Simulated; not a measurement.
# Charge state −1 of Sc_Al in AlN (F-43m), part 2 of 2

How does the lattice of AlN (F-43m) respond to Sc_Al at charge −1, and which states lie at the filling edge? The model is a cell of 54 host atoms with 1 Al taken out and 1 Sc put in.

Plane-wave PAW DFT, r2SCAN; relaxation and single points of a defect supercell at fixed charge in a uniform background.

So far: Starting point; Geometry, r2SCAN.

## 3. Levels and charges at this geometry

Level of this step: plane-wave PAW DFT, r2SCAN; single point of a charged defect supercell on the structure relaxed with r2SCAN; PAW set soft_1.

The relaxed structure is kept and the sampling changed to a 2×2×2 shifted mesh. This run also reports how far each state near the gap is spread, and the spin density at the nuclei.

The sampling is now a 2×2×2 shifted mesh.

Contents of qm1_M1.point/input.yaml:

```yaml
crystal:
  checkpoint: "../qm1_M1.relax.run"
  host: checkpoint
total_charge: -1
basis:
  ecutwfc: 500
  xc_grid: 2
hamiltonian:
  xc: r2scan
  pseudopotentials: { kind: paw, paw: { folder: soft_1 } }
kpoints:
  mp_grid: { grid: [2, 2, 2], shift: [0.5, 0.5, 0.5] }
magnetization:
  spin_polarized: true
  initial_magnetization: 1
  spin_locking: { lock_magnetization: hard }
scf:
  occupations: { method: fermi_dirac, width: 0.01 }
  max_iter: 80
output:
  forces: true
  eigenvalues: true
  charged_corrections:
    epsilon: 4.64
    static_epsilon: 8.51
    defect_position: [0.333333, 0.666667, 0.666667]
  eigenstates: { localisation: true }
  populations: true
  efg: {}
  band_densities: [{ bands: [v1, v1] }, { bands: [c1, c1] }]
  write_density: true
  write_potential: true
  volumetric_format: npy
checkpoint:
  read: "../qm1_M1.relax.run"
  write: "../qm1_M1.point.run"
  compress: false
  write_wavefunctions: false
  write_every: 100000
```

On the command line:

```bash
> dft run input.yaml --threads 4 --pin off --max-ram 7536MiB --backend cpu --events-out ev --progress --plain --runs-dir out
```

Numbers of over 12 decimals in the logs are rounded to 6 here.

The log of the run:

```text
[...]
crystal.checkpoint: the structure is that of <dir>, a `relax` run, at its step 12: its result, under r2scan at a charge of -1 e; 54 atoms read, 1 with a starting moment; crystal.structure_sha256 for this input is
[...]
Crystal: 54 atoms, lattice volume = 563.102 Å³
Basis set: ecut = 500 eV, 14331 PW (Γ), exchange–correlation on 144×144×144 points (8 copies of the dense FFT grid, shifted against one another)
Bands: 167, of which v1, the nominal top of the filled ones, is band 113 counted from 1 (112 counted from 0)
Symmetry: 1 space group operations
[...]
k-points: 4 of 8 (time reversal used)
[...]
Stability of the state it starts from, as read at its close in the collinear treatment: not read, because the mixer in use, unlike msr1, does not test its closes by its own steps (another_mixer); its run was given moments
Starting moments: Σ|m| = 1 μB on 1 of 54 sites; this step starts from the density that it was given
[...]
SCF iter  12: F=-26656.309694 eV  HF=-26656.309694 eV  |F-HF|=4.91e-10  |Δ(HF+E_count)|=   1.92e-9  Δρ=4.17e-7 (↑4.17e-7 ↓4.05e-7)  dr2=2.13e-9  dr2_τ=3.60e-11  dr2_m=7.48e-11  M=1.000 μB ∫|m|=1.069 μB  ethr=5.63e-12  ⟨swp⟩=5.5  Hψ=4964  notcnv=0
SCF 1 converged in 12 iterations: F = -26656.309694 eV  dr2 = 2.13e-9
[...]
this state was not tested for a lower state beside it, because the mixer in use, unlike msr1, does not test its closes by its own steps (another_mixer; see scf.mixing.algorithm and scf.lower_state_search)
SCF converged after 12 iterations
Magnetization: 1.0000 μB (113.0000 up, 112.0000 down)
Absolute magnetization: 1.0703 μB (∫|ρ↑−ρ↓|, with the PAW one-centre terms)
[...]
Per-site moments (μB) at R_I (Å): [(0.00075759, 0.780488), (0.000893073, 0.778210), (0.00176787, 0.768253), [... 51 left out ...]
Free energy (F): -26656.309694 eV
[...]
Internal energy: -26656.309694 eV  (E = F + TS)
E sigma→0 (E₀):  -26656.309694 eV
Fermi energy:    10.921478 (↑ 11.062407, ↓ 9.083464) eV
[...]
--- Forces (eV/Å), atoms counted from 1 ---
  atom   1  Al     0.06527269     0.02541125     0.02627599
  atom   2  N     -0.03192550    -0.01035619    -0.00914197
  [... 2 atoms left out ...]
  atom   5  Al     0.06650005    -0.03373713     0.05616604
  [... 11 atoms left out ...]
  atom  17  Al     0.27244814    -0.20196828    -0.20125681
  atom  18  N     -0.28369400    -0.00448212    -0.00274852
  [... 4 atoms left out ...]
  atom  23  Al     0.05330086    -0.00428928     0.05317624
  [... 5 atoms left out ...]
  atom  29  Al    -0.20277333     0.27197389    -0.20241952
  atom  30  N     -0.00251953    -0.28500790    -0.00233147
  [... 2 atoms left out ...]
  atom  33  Al    -0.20208744    -0.20289547     0.27232218
  atom  34  N     -0.00259069    -0.00359992    -0.28347621
  atom  35  Sc     0.32502883     0.32642134     0.32432727
  atom  36  N     -0.16673599    -0.16835214    -0.16568740
  [... 18 atoms left out ...]
  max |Σ_I F_I| component: 2.89e-2 eV/Å
--- PAW observables at the nuclei: V_zz in 10²¹ V/m², potentials from the cell's mean, atoms counted from 1 ---
  [... 8 lines on atoms farther from the defect left out ...]
  atom   5  Al V_zz =    +0.743868   η = 0.5954   by run symmetry: allowed
            electrostatic potential = -1231.223546 V   contact ρ = 10108.296725 e/Å³   contact ρ_s (e/Å³): all electrons +0.014715, valence +0.014215
  [... 22 lines on atoms farther from the defect left out ...]
  atom  17  Al V_zz =    -0.502130   η = 0.5381   by run symmetry: allowed
[...]
atom  18  N  V_zz =    -2.519984   η = 0.0567   by run symmetry: allowed
[...]
atom  23  Al V_zz =    +0.700418   η = 0.1487   by run symmetry: allowed
[...]
atom  29  Al V_zz =    -0.502564   η = 0.5376   by run symmetry: allowed
[...]
atom  30  N  V_zz =    -2.519139   η = 0.0569   by run symmetry: allowed
[...]
atom  33  Al V_zz =    -0.502733   η = 0.5397   by run symmetry: allowed
[...]
atom  34  N  V_zz =    -2.520011   η = 0.0568   by run symmetry: allowed
[...]
atom  35  Sc V_zz =    -0.915309   η = 0.0072   by run symmetry: allowed
[...]
atom  36  N  V_zz =    -2.021869   η = 0.0005   by run symmetry: allowed
[...]
--- Charged-cell corrections in eV (Makov–Payne, q = -1.000 e, ε = 4.640 of the electrons, 8.510 with the ions) ---
[...]
E_corr1          = +0.542727  (monopole, q²α_M/2εL)
  F Makov-Payne    = n/a  (the rows are of the electrons' constant alone; dft place-levels tells what screens the charge)
[...]
--- Band table (eV; the first three rows and the last of 8) ---
[...]
[... further k-points left out ...]
--- Löwdin populations: 54 sites ---
  site symbol       q [e]    m [muB]
     0     Al      1.9018     0.0078
     1      N      6.0552     0.0017
  [... 2 atoms left out ...]
     4     Al      1.9134     0.0111
  [... 11 atoms left out ...]
    16     Al      1.9707     0.0932
    17      N      6.0042     0.0060
  [... 4 atoms left out ...]
    22     Al      1.9212     0.0110
  [... 5 atoms left out ...]
    28     Al      1.9708     0.0934
    29      N      6.0042     0.0060
  [... 2 atoms left out ...]
    32     Al      1.9708     0.0933
    33      N      6.0042     0.0060
    34     Sc     10.0144     0.2121
    35      N      6.0312     0.0178
  [... 18 atoms left out ...]
  spilling = 0.008175 (of n_electrons = 225.000000)
--- Band densities, each state counted as filled ---
  window                                       electrons  max residual (eV)  cut levels
  bands: [v1, v1]                    1.000000 + 1.000000             2.4e-4           0
  bands: [c1, c1]                    1.000000 + 1.000000             3.2e-4           2
```

The job ended after 2.2 min (4 threads of Arm Neoverse V1, shared host; peak memory 3 GiB; 8.6 min of CPU time).

In the SCF lines HF is the Harris–Foulkes energy and dr2 the Hartree energy of the density residual, in eV; the loop may stop once dr2 is under the threshold and the program's other checks hold. Hψ counts applications of the Hamiltonian.

Under r2SCAN at a 2×2×2 shifted mesh the largest force component on this structure is 0.33 eV/Å, so it isn't at rest in these settings.

From eigenstates.tsv, first k-point; energies on the run's zero. The participation number counts the atoms that a state is spread over, of 54; bands count from 0.

```csv
spin,band,energy (eV),occupation,participation,largest share on,share
down,106,6.558,1.00,29.3,N50,0.07
down,107,6.736,1.00,31.8,N34,0.06
down,108,6.736,1.00,31.8,N18,0.07
down,109,6.769,1.00,5.9,N36,0.37
down,110,6.981,1.00,10.8,N30,0.21
down,111,6.982,1.00,10.8,N18,0.22
down,112,11.830,0.00,34.1,Sc35,0.10
down,113,11.911,0.00,29.6,Sc35,0.13
down,114,11.911,0.00,29.6,Sc35,0.13
down,115,12.206,0.00,53.2,Sc35,0.02
down,116,12.463,0.00,30.0,Sc35,0.13
up,107,6.724,1.00,6.3,N36,0.35
up,108,6.726,1.00,31.9,N34,0.06
up,109,6.726,1.00,31.8,N18,0.07
up,110,6.968,1.00,11.1,N30,0.21
up,111,6.968,1.00,11.1,N18,0.22
up,112,10.706,1.00,11.6,Sc35,0.21
up,113,11.850,0.00,28.2,Sc35,0.14
up,114,11.850,0.00,28.2,Sc35,0.14
up,115,12.068,0.00,48.1,Al9,0.03
up,116,12.279,0.00,50.3,Sc35,0.04
up,117,12.483,0.00,14.1,Sc35,0.24
```

Under r2SCAN at the first k-point of a 2×2×2 shifted mesh, the highest filled state is spin up, spread over 12 of 54 atoms, and the lowest empty one, 1.12 eV above it, is spin down, spread over 34 of 54 atoms.

Valence electrons by atom (Löwdin), nearest atoms first, with the excess over far atoms of the same element, which can also hold differences between inequivalent host sites (the log counts sites from 0):

```csv
atom,distance from the centre (Å),electrons,excess
Sc35,0.10,10.014,-
N36,2.02,6.031,-0.027
N18,2.06,6.004,-0.054
N34,2.07,6.004,-0.054
N30,2.08,6.004,-0.054
Al17,3.04,1.971,0.069
Al33,3.04,1.971,0.069
Al29,3.05,1.971,0.069
```

The largest moments in the atoms' spheres: Sc35 0.09, N28 0.02, N12 0.02, N16 0.02, Al29 0.01, Al33 0.01 μB.

Isotropic hyperfine couplings from the contact spin densities (Fermi contact term with core polarisation, no dipolar part), the largest:

```csv
atom,isotope,distance from the centre (Å),contact spin density (e/Å³),A (MHz)
Sc35,45Sc,0.10,0.261,42.1
N28,14N,3.68,0.349,16.7
N12,14N,3.68,0.349,16.7
N16,14N,3.67,0.349,16.7
Al15,27Al,5.34,0.0352,6.1
Al27,27Al,5.34,0.0352,6.1
Al11,27Al,5.34,0.0352,6.1
Al3,27Al,4.38,0.0299,5.2
Al7,27Al,4.38,0.0299,5.2
Al45,27Al,4.39,0.0299,5.2
```

Spin density in the ac plane at fractional y = 0.667, through the centre, with atoms of Al and Sc within 0.45 Å of it.

Ten even steps from '_' (0.00 e/Å³) to '@' (0.14 e/Å³), each cell a mean:
```
____________________________________________________
____________________________________________________
____________________________________________________
____________________________________________________
____________________________________________________
____________________________________________________
____________..::==**..______________________________
______......__::**@@++______________________________
____..--------::--==::______________________________
____..--==++++==::....______________________________
______..--++++==::__________________________________
________..--====--..________________________________
__________..----::..________________________________
____________......__________________________________
____________________________________________________
____________________________________________________
____________________________________________________
____________________________________________________
____________________________________________________
____________________________________________________
____________________________________________________
____________________________________________________
____________________________________________________
____________________________________________________
```
Columns run along a (9.3 Å), rows up along c (9.3 Å). Atoms in or near the plane, at fractional coordinates: Al at (0.00, 0.00), Al at (0.00, 0.33), Al at (0.01, 0.66), Al at (0.34, 0.00), Al at (0.33, 0.34), Sc at (0.33, 0.66), Al at (0.67, 0.00), Al at (0.67, 0.33), Al at (0.67, 0.67).

Electrostatic potential energy in the ac plane at fractional y = 0.667, through the centre, with atoms of Al and Sc within 0.45 Å of it. With pseudopotentials it is smooth inside the atoms' cores, unlike the true potential.

Ten even steps from '0' (-10 eV) to '9' (17 eV), each cell a mean:
```
85147741584157632782367524
21146764221157763121267752
43456776543467776533567776
65567666776567777765677777
65356655665346655663157655
34446410146435411244125421
32466400003666414523455314
95256500000467516972466427
87236620000157632772267623
23136762000156763221267752
43356776421356776533467776
66567776665667777765577777
65346654566566655663156555
34325521235435521243135311
32455414633545414423455225
94257624982366516962466328
86146742573267633782267524
22146764221257763231257652
43356777644567776433467766
65567777765567777765567667
65226655564146655663256545
34214521134115411244135311
32445513532555314424555226
94267624992366517962576339
```
Columns run along a (9.3 Å; values clipped at the 3rd and 97th percentile), rows up along c (9.3 Å). Atoms in or near the plane, at fractional coordinates: Al at (0.00, 0.00), Al at (0.00, 0.33), Al at (0.01, 0.66), Al at (0.34, 0.00), Al at (0.33, 0.34), Sc at (0.33, 0.66), Al at (0.67, 0.00), Al at (0.67, 0.33), Al at (0.67, 0.67).

Valence density in the ac plane at fractional y = 0.667, through the centre, with atoms of Al and Sc within 0.45 Å of it. It is the smooth field of the valence electrons, not physical close to the nuclei.

Ten steps, logarithmic in the rise over the least value, from '_' (0.1 e/Å³) to '@' (7.8 e/Å³), each cell a mean:
```
____..::::::::..______..::::::....____..::::::::..__
::::::....__......::::::....__....::::::....__....::
--==--::..____..::--==--::..____..::------::..__..::
==++++==::..__..::--==++==--......--==++==--::....::
==++++++--::::::::--++++++==--....--==++**++--::..::
--==++++==--==++++--==++++++==::..::==++**++==--::..
..--========**%%%%##==========::__..::==++++==--::__
__..::------**@@@@@@##--------::______::--------::__
____..::::::==##@@@@%%++::........____..::::::::..__
....::::....::==##%%##++::____....::::::............
------::::....::--==++--::______..::------::..__..::
--======--::....::--====--::..__..--==++==--::....::
--++++++==--::::::--==++==--::....--==++**++--::..::
--==++**++==::..::--==++++==--::..::==++**++==--....
..--==++++==::..__::--==++++==::....--==++++==--::__
__..--------::..____::--====--::____..::--------..__
____..::::::::..____..::::::::::..____..::::::::..__
::::::....__....::::::::............::::............
------::..____..::--==--::..____..::------::..__..::
--==++==--..__..::==++++==::..__..--==++==--::....::
--++**++==--....::==++**++==::....--==++**++--::..::
--==++**++==::..::--++****++--::..::==++**++==--....
..--==++++==--..__::--==++====::__..--==++++==--..__
__..--------::..____::--------::____..::--------..__
```
Columns run along a (9.3 Å), rows up along c (9.3 Å). Atoms in or near the plane, at fractional coordinates: Al at (0.00, 0.00), Al at (0.00, 0.33), Al at (0.01, 0.66), Al at (0.34, 0.00), Al at (0.33, 0.34), Sc at (0.33, 0.66), Al at (0.67, 0.00), Al at (0.67, 0.33), Al at (0.67, 0.67).

From the caveats of place-levels on the r2SCAN run of this state at a 2×2×2 shifted mesh, each cut to its opening words:

- charge −1 (1 μB): its alignment with the host at atomic sites is doubtful: the mean over the far sites moves by +0.1758 eV from their farther parts to their nearer, more than [...]
- charge −1 (1 μB): the host's ions (past the first shell or, of a walk that freed a part, those that it held) aren't shown at rest: they stand up to 0.068 Å off their sites, 0.52 [...]
- charge −1 (1 μB): flagged: stability check not made

## 4. What came out

| Property | Result |
| --- | --- |
| charge | −1 |
| total moment | 1.00 μB, locked in the input |
| energy gained in the first finished relaxation of this state as set up | 2.51 eV, from the randomly displaced start |
| largest displacement from the ideal sites | 0.18 Å |
| neighbours of Sc35 | N 2.04, N 2.04, N 2.04, N 2.12, Al 2.96, Al 2.96, Al 2.96 Å |
| move of Sc35 off its site | 0.09 Å |
| highest filled state at the first k-point | spin up, spread over 12 of 54 atoms |
| lowest empty state at the first k-point | 1.12 eV above it, spin down, spread over 34 of 54 atoms |

What this shows: At charge −1 the cell relaxes by 2.51 eV from its start (a figure that depends in part on that start) in its first finished relaxation; after the last one (r2SCAN) atoms stand up to 0.18 Å from the ideal sites; at the first k-point the highest filled state is spread over 12 of 54 atoms and the lowest empty one lies 1.12 eV above it. place-levels (r2SCAN) holds charge −1 at 1 μB, and puts (0/−1) at 4.56 eV above the valence top, with a gap of 3.92 eV. The energy fell by 2.510 eV from the randomly displaced start; against the sites as typed, N18 ends farthest off, by 0.18 Å, once the mean shift is taken out. Against a neutral run at the same places, place-levels reads the difference in charge as narrow (1.25 Å where it is widest against the cell, wide from 1.31 Å); the carrier so read can be that of either run. Limits: r2SCAN makes the gap too small and tends to spread out bound carriers; force components of up to 0.33 eV/Å remain in a run at the final settings.

[Logs are printed without paths, hosts, clocks, repeated set-up lines and the standing remarks that a program may print on its own settings, such as how far it seeks lower states.]

[Hosts, paths, dates, database ids (printed as entryN), source tags and the programs' standing remarks are cut or masked in the printed files.]

[A defect's name tells the site on which it was built; relaxed atoms can leave that site.]

[For some hosts the program warned that the k-mesh of the response run may be too coarse for force constants and the static dielectric constant; such warnings are not shown here.]
